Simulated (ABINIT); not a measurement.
# Ag (Silver): phonons and their coupling to the electrons, part 2 of 5

Aim: phonons of metallic Ag (Silver) and how strongly they couple to the electrons.

ABINIT 10.8.3; DFT PBE, scalar-relativistic, plane waves, PseudoDojo norm-conserving pseudopotentials.

So far. Step 3 (Relaxation): The volume changes by +4.8 % in this run and stands +4.8 % from the first cell. Step 4 (Self-consistent run for the response): The cell stands at -1.8 GPa: the relaxation ran with a smoothed and higher cutoff, and the difference is a stress of the finite basis. The relaxed cell has a = 4.150 Å (conventional setting).

**5. Zone-centre response**

At q = 0 one unit cell holds all displacements. The response is solved for single atoms along the cell's directions, and symmetry skips those that follow from others. The crystal is treated as a metal, which screens a static field, so no field response is asked.

The input, dfpt_gamma.abi:

```

# common to the responses
getwfk_filepath "gso_WFK"
kptopt 2
nqpt 1
qpt 0.0 0.0 0.0
asr 0
chneut 0

# displacements
rfphon 1
rfatpol 1 1
rfdir 1 1 1
tolvrs 1.0d-10
prtwf 0
prtpot 1

# basis, mesh and filling
ecut 37.0
ngkpt 12 12 12
nshiftk 1
shiftk 0.0 0.0 0.0
istwfk *1
occopt 7
tsmear 0.01
nband 16
nstep 100
diemac 1000000.0
prtebands 0
prtgsr 0

# cell and atoms
acell 3*1.0 Angstrom
rprim 
    0.0 2.07476169 2.07476169
    2.07476169 0.0 2.07476169
    2.07476169 2.07476169 0.0
ntypat 1
znucl 47
natom 1
typat 1
xred 
    0.0 0.0 0.0
pp_dirpath "./pseudo"
pseudos "Ag.upf"
```

The run is started by

```sh
> OMP_NUM_THREADS=1 mpirun -n 16 abinit dfpt_gamma.abi > dfpt_gamma.log
```

Numbers of over 12 decimals in the logs are rounded to 6 here.

dfpt_gamma.abo, the main output file:

```text
[banners, grids, parts of the stress and lines that vanish by symmetry left out]
- input  file    -> dfpt_gamma.abi
- output file    -> dfpt_gamma.abo
- root for input  files -> dfpt_gammai
- root for output files -> dfpt_gammao

 Symmetries : space group Fm -3 m (#225); Bravais cF (face-center cubic)
================================================================================
 Values of the parameters that define the memory need of the present run (RF).
     intxc =       0      iscf =       7    lmnmax =       6     lnmax =       6
     mgfft =      32  mpssoang =       3    mqgrid =    3001     natom =       1
  nloc_mem =       1    nspden =       1   nspinor =       1    nsppol =       1
      nsym =      48    n1xccc =    2501    ntypat =       1    occopt =       7
   xclevel =       2
-    mband =          16        mffmem =           1         mkmem =          55
-   mkqmem =          55        mk1mem =          55           mpw =        1316
      nfft =       32768          nkpt =         868
- my_mband =          16
================================================================================
================================================================================

--------------------------------------------------------------------------------
------------- Echo of variables that govern the present computation ------------
--------------------------------------------------------------------------------
-
- outvars: echo of selected default values
-   iomode0 =  0 , fftalg0 =312 , wfoptalg0 =  0
-
- outvars: echo of global parameters not present in the input file
-  max_nthreads =    1
-
 -outvars: echo values of preprocessed input variables --------
            acell      1.8897261259E+00  1.8897261259E+00  1.8897261259E+00 Bohr
              amu      1.07868200E+02
              asr           0
           chneut           0
             ecut      3.70000000E+01 Hartree
-          fftalg         312
           istwfk        1    0    0    0    0    0    1    0    0    0
                         0    0    0    0    0    0    0    0    0    0
                         0    0    0    0    0    0    0    0    0    0
                         0    0    0    0    0    0    0    0    0    0
                         0    0    0    0    0    0    0    0    0    0
                       outvar_i_n : Printing only first  50 k-points.
              ixc     -101130
              kpt      0.00000000E+00  0.00000000E+00  0.00000000E+00
                       8.33333333E-02  0.00000000E+00  0.00000000E+00
                       1.66666667E-01  0.00000000E+00  0.00000000E+00
                       2.50000000E-01  0.00000000E+00  0.00000000E+00
                       [...]
                       outvar_i_n : Printing only first  50 k-points.
           kptopt           2
         kptrlatt       12    0    0      0   12    0      0    0   12
          kptrlen      6.65370177E+01
P           mkmem          55
P          mkqmem          55
P          mk1mem          55
            natom           1
            nband          16
           nbdbuf           2
            ngfft          32      32      32
             nkpt         868
             nqpt           1
            nstep         100
             nsym          48
           ntypat           1
              occ      2.000000  2.000000  2.000000  2.000000  2.000000  2.000000
                       2.000000  2.000000  2.000000  1.000000  0.000000  0.000000
                       0.000000  0.000000  0.000000  0.000000
                       2.000000  2.000000  2.000000  2.000000  2.000000  2.000000
                       [...]
                       prtocc : prtvol=0, do not print more k-points.
           occopt           7
        optdriver           1
        prtebands           0
           prtgsr           0
           prtpot           1
            prtwf           0
           rfphon           1
            rprim      0.0000000000E+00  2.0747616900E+00  2.0747616900E+00
                       2.0747616900E+00  0.0000000000E+00  2.0747616900E+00
                       2.0747616900E+00  2.0747616900E+00  0.0000000000E+00
          spgroup         225
           symrel      1  0  0   0  1  0   0  0  1      -1  0  0   0 -1  0   0  0 -1
                       0 -1  1   0 -1  0   1 -1  0       0  1 -1   0  1  0  -1  1  0
                      -1  0  0  -1  0  1  -1  1  0       1  0  0   1  0 -1   1 -1  0
                       0  1 -1   1  0 -1   0  0 -1       0 -1  1  -1  0  1   0  0  1
                       [...]
           tolvrs      1.00000000E-10
            typat      1
              wtk        0.00058    0.00116    0.00116    0.00116    0.00116    0.00116
                         0.00058    0.00116    0.00116    0.00116    0.00116    0.00116
                         0.00116    0.00116    0.00116    0.00116    0.00116    0.00116
                         0.00116    0.00116    0.00116    0.00116    0.00116    0.00116
                       [...]
                       outvars : Printing only first  50 k-points.
            znucl       47.00000

================================================================================

 chkinp: Checking input parameters for consistency.

================================================================================
== DATASET  1 ==================================================================
-   mpi_nproc: 16, omp_nthreads: 1 (-1 if OMP is not activated)

--- !DatasetInfo
iteration_state: {dtset: 1, }
dimensions: {natom: 1, nkpt: 868, mband: 16, nsppol: 1, nspinor: 1, nspden: 1, mpw: 1316, }
cutoff_energies: {ecut:  37.0, pawecutdg:  -1.0, }
electrons: {nelect:   1.90000000E+01, charge:   0.00000000E+00, occopt:   7.00000000E+00, tsmear:   1.00000000E-02, }
meta: {optdriver: 1, rfphon: 1, }
...

 mkfilename: getwfk from: gso_WFK

 Real(R)+Recip(G) space primitive vectors, cartesian coordinates (Bohr,Bohr^-1):
 R(1)=  0.0000000  3.9207314  3.9207314  G(1)= -0.1275272  0.1275272  0.1275272
 R(2)=  3.9207314  0.0000000  3.9207314  G(2)=  0.1275272 -0.1275272  0.1275272
 R(3)=  3.9207314  3.9207314  0.0000000  G(3)=  0.1275272  0.1275272 -0.1275272
 Unit cell volume ucvol=  1.2054002E+02 bohr^3
 Angles (23,13,12)=  6.00000000E+01  6.00000000E+01  6.00000000E+01 degrees
 setup1 : take into account q-point for computing boxcut.

 getcut: wavevector=  0.0000  0.0000  0.0000  ngfft=  32  32  32
         ecut(hartree)=     37.000   => boxcut(ratio)=   2.10767

--- Pseudopotential description ------------------------------------------------
- pspini: atom type   1  psp file is ./pseudo/Ag.upf

   5.23596048E+02                                ecore*ucvol(ha*bohr**3)
--------------------------------------------------------------------------------

 ==>  initialize data related to q vector <==

 The list of irreducible perturbations for this q vector is:
    1)    idir= 1    ipert=   1

================================================================================

 The perturbation idir=   2  ipert=   1 is
 symmetric of a previously calculated perturbation.
 So, its SCF calculation is not needed.

 The perturbation idir=   3  ipert=   1 is
 symmetric of a previously calculated perturbation.
 So, its SCF calculation is not needed.

--------------------------------------------------------------------------------
 Perturbation wavevector (in red.coord.)   0.000000  0.000000  0.000000
 Perturbation : displacement of atom   1   along direction   1
 Found     4 symmetries that leave the perturbation invariant.
 symkpt : the number of k-points, thanks to the symmetries,
 is reduced to   280 .

--------------------------------------------------------------------------------

--------------------------------------------------------------------------------

 dfpt_looppert : total number of electrons, from k and k+q
  fully or partially occupied states are    1.900000E+01 and    1.900000E+01.
 Initialisation of the first-order wave-functions :
  ireadwf=   0

--- !BeginCycle
iteration_state: {dtset: 1, }
solver: {iscf: 7, nstep: 100, nline: 4, wfoptalg: 0, }
tolerances: {tolvrs: 1.00E-10, }
...

     iter   2DEtotal(Ha)        deltaE(Ha) residm    vres2
-ETOT  1  0.885875     -6.495E+03 3.180E+01 4.227E+02
 ETOT  2  6.79695905341759E-03 -8.791E-01 2.225E-02 2.141E+01
 ETOT  3 -1.12990650291067E-03 -7.927E-03 4.737E-05 1.795E-01
 ETOT  4 -1.17702027478117E-03 -4.711E-05 1.025E-06 1.236E-02
 ETOT  5 -1.18611761376997E-03 -9.097E-06 3.290E-08 5.762E-04
 ETOT  6 -1.18619106183360E-03 -7.345E-08 1.601E-09 2.362E-04
 ETOT  7 -1.18630784550078E-03 -1.168E-07 8.830E-11 8.697E-06
 ETOT  8 -1.18631210193598E-03 -4.256E-09 1.202E-11 7.321E-09
 ETOT  9 -1.18631205191377E-03  5.002E-11 1.606E-13 7.210E-11

 At SCF step    9       vres2   =  7.21E-11 < tolvrs=  1.00E-10 =>converged.
================================================================================

 ----iterations are completed or convergence reached----

 Mean square residual over all n,k,spin=   14.060E-16; max=  16.058E-14

 Thirteen components of 2nd-order total energy (hartree) are
 1,2,3: 0th-order hamiltonian combined with 1st-order wavefunctions
     kin0=   7.07207418E+03 eigvalue=   1.54850344E+02  local=  -3.84661404E+03
 4,5,6: 1st-order hamiltonian combined with 1st and 0th-order wfs
 loc psp =  -7.12201467E+03  Hartree=   2.06071118E+03     xc=  -3.39053552E+02
 note that "loc psp" includes a xc core correction that could be resolved
 7,8,9: eventually, occupation + non-local contributions
    edocc=   2.45120113E+02     enl0=   1.14842711E+03   enl1=  -5.86901600E+03
 1-9 gives the relaxation energy (to be shifted if some occ is /=2.0)
   erelax=  -6.49551532E+03
 10,11,12 Non-relaxation  contributions : frozen-wavefunctions and Ewald
 fr.local=   3.64802714E+03 fr.nonlo=   2.93450695E+03  Ewald=   0.00000000E+00
 13,14 Frozen wf xc core corrections (1) and (2)
 frxc 1  =  -6.50088417E+02  frxc 2 =   5.63068467E+02
 Resulting in :
 2DEtotal=   -0.1186312052E-02 Ha. Also 2DEtotal=   -0.322811954529E-01 eV
    (2DErelax=   -6.4955153246E+03 Ha. 2DEnonrelax=    6.4955141383E+03 Ha)
    (  non-var. 2DEtotal :   -1.1926745494E-03 Ha)

================================================================================

 ---- first-order wavefunction calculations are completed ----

 ==> Compute Derivative Database <==

  2nd-order matrix (non-cartesian coordinates, masses not included,
   asr not included )
     j1       j2             matrix element
  dir pert dir pert     real part     imaginary part

   1    1   1    1        -0.0011926688         0.0000000000
   1    1   2    1        -0.0005963344         0.0000000000
   1    1   3    1        -0.0005963344         0.0000000000
   1    1   2    3         0.0000000000         0.0000000000
   1    1   3    3         0.0000000000         0.0000000000

   2    1   1    1        -0.0005963344         0.0000000000
   2    1   2    1        -0.0011926688         0.0000000000
   2    1   3    1        -0.0005963344         0.0000000000
   2    1   1    3         0.0000000000         0.0000000000
   2    1   3    3         0.0000000000         0.0000000000

   3    1   1    1        -0.0005963344         0.0000000000
   3    1   2    1        -0.0005963344         0.0000000000
   3    1   3    1        -0.0011926688         0.0000000000
   3    1   1    3         0.0000000000         0.0000000000
   3    1   2    3         0.0000000000         0.0000000000

   1    3   2    1         0.0000000000         0.0000000000
   1    3   3    1         0.0000000000         0.0000000000

   2    3   1    1         0.0000000000         0.0000000000
   2    3   3    1         0.0000000000         0.0000000000

   3    3   1    1         0.0000000000         0.0000000000
   3    3   2    1         0.0000000000         0.0000000000

  Dynamical matrix, in cartesian coordinates,
   if specified in the inputs, asr has been imposed
     j1       j2             matrix element
  dir pert dir pert     real part    imaginary part

   1    1   1    1        -0.0000387932         0.0000000000
   1    1   2    1        -0.0000000000         0.0000000000
   1    1   3    1        -0.0000000000         0.0000000000

   2    1   1    1         0.0000000000         0.0000000000
   2    1   2    1        -0.0000387932         0.0000000000
   2    1   3    1        -0.0000000000         0.0000000000

   3    1   1    1        -0.0000000000         0.0000000000
   3    1   2    1         0.0000000000         0.0000000000
   3    1   3    1        -0.0000387932         0.0000000000

  Phonon wavevector (reduced coordinates) :  0.00000  0.00000  0.00000
 Phonon energies in Hartree :
  -1.404595E-05 -1.404595E-05 -1.404595E-05
 Phonon frequencies in cm-1    :
- -3.082729E+00 -3.082729E+00 -3.082729E+00

== END DATASET(S) ==============================================================
================================================================================

 -outvars: echo values of variables after computation
            acell      1.8897261259E+00  1.8897261259E+00  1.8897261259E+00 Bohr
           etotal     -1.1863120519E-03
            fcart      0.0000000000E+00  0.0000000000E+00  0.0000000000E+00
           strten      0.0000000000E+00  0.0000000000E+00  0.0000000000E+00
================================================================================
```

Run time: 8.1 s. Hardware: 16 MPI ranks of Arm Neoverse V2, shared host; 2.1 min of CPU time.

With one atom there are acoustic modes alone, which should vanish; they come out at 3.08 cm⁻¹ in size, the error that the sum rule removes later.

**6. Phonons on a q mesh**

Linear response treats each wavevector of the 4×4×4 mesh in the unit cell; the first-order potentials are kept for the electron-phonon matrix elements.

The input, dfpt_q.abi:

```
ndtset 7

# wavevectors
qpt1 0.25 0.0 0.0
qpt2 0.5 0.0 0.0
qpt3 0.25 0.25 0.0
qpt4 0.5 0.25 0.0
qpt5 -0.25 0.25 0.0
qpt6 0.5 0.5 0.0
qpt7 -0.25 0.5 0.25

# displacements
getwfk_filepath "gso_WFK"
getwfq_filepath "gso_WFK"
kptopt 3
nqpt 1
rfphon 1
rfatpol 1 1
rfdir 1 1 1
tolvrs 1.0d-10
prtwf 0
prtpot 1

# basis, mesh and filling
ecut 37.0
ngkpt 12 12 12
nshiftk 1
shiftk 0.0 0.0 0.0
istwfk *1
occopt 7
tsmear 0.01
nband 16
nstep 100
diemac 1000000.0
prtebands 0
prtgsr 0

# cell and atoms
acell 3*1.0 Angstrom
rprim 
    0.0 2.07476169 2.07476169
    2.07476169 0.0 2.07476169
    2.07476169 2.07476169 0.0
ntypat 1
znucl 47
natom 1
typat 1
xred 
    0.0 0.0 0.0
pp_dirpath "./pseudo"
pseudos "Ag.upf"
```

The run is started by

```sh
> OMP_NUM_THREADS=1 mpirun -n 16 abinit dfpt_q.abi > dfpt_q.log
```

dfpt_q.abo, the main output file:

```text
[banners, grids, parts of the stress and lines that vanish by symmetry left out]
- input  file    -> dfpt_q.abi
- output file    -> dfpt_q.abo
- root for input  files -> dfpt_qi
[...]
DATASET    1 : space group Fm -3 m (#225); Bravais cF (face-center cubic)
[...]
nfft =       32768          nkpt =        1728
[...]
DATASET    2 : space group Fm -3 m (#225); Bravais cF (face-center cubic)
[...]
nfft =       32768          nkpt =        1728
[...]
DATASET    3 : space group Fm -3 m (#225); Bravais cF (face-center cubic)
[...]
nfft =       32768          nkpt =        1728
[...]
DATASET    4 : space group Fm -3 m (#225); Bravais cF (face-center cubic)
[...]
nfft =       32768          nkpt =        1728
[...]
DATASET    5 : space group Fm -3 m (#225); Bravais cF (face-center cubic)
[...]
nfft =       32768          nkpt =        1728
[...]
DATASET    6 : space group Fm -3 m (#225); Bravais cF (face-center cubic)
[...]
nfft =       32768          nkpt =        1728
[...]
DATASET    7 : space group Fm -3 m (#225); Bravais cF (face-center cubic)
[...]
nfft =       32768          nkpt =        1728
[...]
== DATASET  1 ==================================================================
[...]
cutoff_energies: {ecut:  37.0, pawecutdg:  -1.0, }
[...]
Perturbation : displacement of atom   1   along direction   1
[...]
-ETOT  1   1.979413     -7.238E+03 3.000E+01 2.954E+02
 ETOT  2   1.218282     -7.611E-01 9.041E-03 1.062E+03
 ETOT  3   1.180291     -3.799E-02 1.239E-04 3.289E+01
 ETOT  4   1.178012     -2.279E-03 3.758E-06 2.820E+01
 ETOT  5   1.175661     -2.351E-03 7.852E-07 7.258E-02
[...]
At SCF step   12       vres2   =  2.54E-11 < tolvrs=  1.00E-10 =>converged.
[...]
Perturbation : displacement of atom   1   along direction   2
[...]
-ETOT  1   1.185964     -6.521E+03 3.201E+01 4.414E+02
[...]
At SCF step   10       vres2   =  5.43E-12 < tolvrs=  1.00E-10 =>converged.
[...]
Phonon wavevector (reduced coordinates) :  0.25000  0.00000  0.00000
 Phonon energies in Hartree :
[...]
Phonon frequencies in cm-1    :
-  4.806503E+01  4.806503E+01  1.135583E+02
[...]
== DATASET  2 ==================================================================
[...]
cutoff_energies: {ecut:  37.0, pawecutdg:  -1.0, }
[...]
Perturbation : displacement of atom   1   along direction   1
[...]
-ETOT  1   3.069039     -7.211E+03 5.038E+00 2.168E+02
[...]
At SCF step   11       vres2   =  1.08E-11 < tolvrs=  1.00E-10 =>converged.
[...]
Perturbation : displacement of atom   1   along direction   2
[...]
-ETOT  1   1.512369     -6.547E+03 3.198E+01 4.414E+02
[...]
At SCF step    9       vres2   =  2.62E-11 < tolvrs=  1.00E-10 =>converged.
[...]
Phonon wavevector (reduced coordinates) :  0.50000  0.00000  0.00000
 Phonon energies in Hartree :
[...]
Phonon frequencies in cm-1    :
-  7.013007E+01  7.013007E+01  1.583603E+02
[...]
== DATASET  3 ==================================================================
[...]
cutoff_energies: {ecut:  37.0, pawecutdg:  -1.0, }
[...]
Perturbation : displacement of atom   1   along direction   1
[...]
-ETOT  1   2.029995     -7.027E+03 3.015E+01 9.297E+02
[...]
Phonon wavevector (reduced coordinates) :  0.25000  0.25000  0.00000
 Phonon energies in Hartree :
[...]
Phonon frequencies in cm-1    :
-  7.331377E+01  7.331377E+01  1.154353E+02
[...]
== DATASET  4 ==================================================================
[...]
cutoff_energies: {ecut:  37.0, pawecutdg:  -1.0, }
[...]
Perturbation : displacement of atom   1   along direction   1
[...]
-ETOT  1   2.971494     -7.108E+03 5.202E+00 1.733E+02
[...]
Perturbation : displacement of atom   1   along direction   2
[...]
-ETOT  1   2.151231     -6.767E+03 5.523E+00 3.023E+02
[...]
Perturbation : displacement of atom   1   along direction   3
[...]
-ETOT  1   1.857799     -6.612E+03 3.205E+01 4.700E+02
[...]
Phonon wavevector (reduced coordinates) :  0.50000  0.25000  0.00000
 Phonon energies in Hartree :
[...]
Phonon frequencies in cm-1    :
-  8.766352E+01  1.012420E+02  1.446233E+02
[...]
== DATASET  5 ==================================================================
[...]
cutoff_energies: {ecut:  37.0, pawecutdg:  -1.0, }
[...]
Perturbation : displacement of atom   1   along direction   1
[...]
-ETOT  1   2.191514     -6.848E+03 2.998E+01 2.688E+02
[...]
Perturbation : displacement of atom   1   along direction   3
[...]
-ETOT  1   1.495559     -6.549E+03 3.205E+01 4.464E+02
[...]
Phonon wavevector (reduced coordinates) : -0.25000  0.25000  0.00000
 Phonon energies in Hartree :
[...]
Phonon frequencies in cm-1    :
-  6.867586E+01  1.030480E+02  1.353695E+02
[...]
== DATASET  6 ==================================================================
[...]
cutoff_energies: {ecut:  37.0, pawecutdg:  -1.0, }
[...]
Perturbation : displacement of atom   1   along direction   1
[...]
-ETOT  1   2.977302     -6.978E+03 2.932E+01 2.464E+02
[...]
Phonon wavevector (reduced coordinates) :  0.50000  0.50000  0.00000
 Phonon energies in Hartree :
[...]
Phonon frequencies in cm-1    :
-  1.043048E+02  1.043048E+02  1.550011E+02
[...]
== DATASET  7 ==================================================================
[...]
cutoff_energies: {ecut:  37.0, pawecutdg:  -1.0, }
[...]
Perturbation : displacement of atom   1   along direction   1
[...]
-ETOT  1   2.430652     -6.842E+03 3.000E+01 2.117E+02
[...]
At SCF step   12       vres2   =  2.83E-13 < tolvrs=  1.00E-10 =>converged.
[...]
Perturbation : displacement of atom   1   along direction   2
[...]
-ETOT  1   2.814714     -6.951E+03 5.496E+00 1.240E+02
[...]
ETOT  9   2.069059      1.965E-10 3.818E-14 1.498E-10
 ETOT 10   2.069059     -1.501E-10 6.723E-16 5.366E-12
 At SCF step   10       vres2   =  5.37E-12 < tolvrs=  1.00E-10 =>converged.
[...]
Phonon wavevector (reduced coordinates) : -0.25000  0.50000  0.25000
 Phonon energies in Hartree :
[...]
Phonon frequencies in cm-1    :
-  9.899093E+01  1.283936E+02  1.283936E+02
[...]
fcart7     0.0000000000E+00  0.0000000000E+00  0.0000000000E+00
       
================================================================================
```

The job ended after 8.1 min (16 MPI ranks; 2.2 h of CPU time).

Numbers from this step:

```
lowest mode on the q mesh (acoustic ones at the zone centre apart) : 48.07 cm⁻¹
```

Frequencies (cm⁻¹) before the sum rule at the irreducible wavevectors but Γ, which is solved apart; negative means imaginary. Frequencies by wavevector:

```tsv
q (fractions)	star	mode 1	mode 2	mode 3
0.25 0 0	8	48.07	48.07	113.6
0.5 0 0	4	70.13	70.13	158.4
0.25 0.25 0	6	73.31	73.31	115.4
0.5 0.25 0	24	87.66	101.2	144.6
-0.25 0.25 0	12	68.68	103	135.4
0.5 0.5 0	3	104.3	104.3	155
-0.25 0.5 0.25	6	98.99	128.4	128.4
```

(Continued in part 3 of 5.)

[Host names and launcher messages were left out of these logs when they were recorded.]

[Logs are printed without paths, hosts, clocks, repeated set-up lines and the standing remarks that a program may print on its own settings, such as how far it seeks lower states.]

[Hosts, paths, dates, database ids (printed as entryN), source tags and the programs' standing remarks are cut or masked in the printed files.]
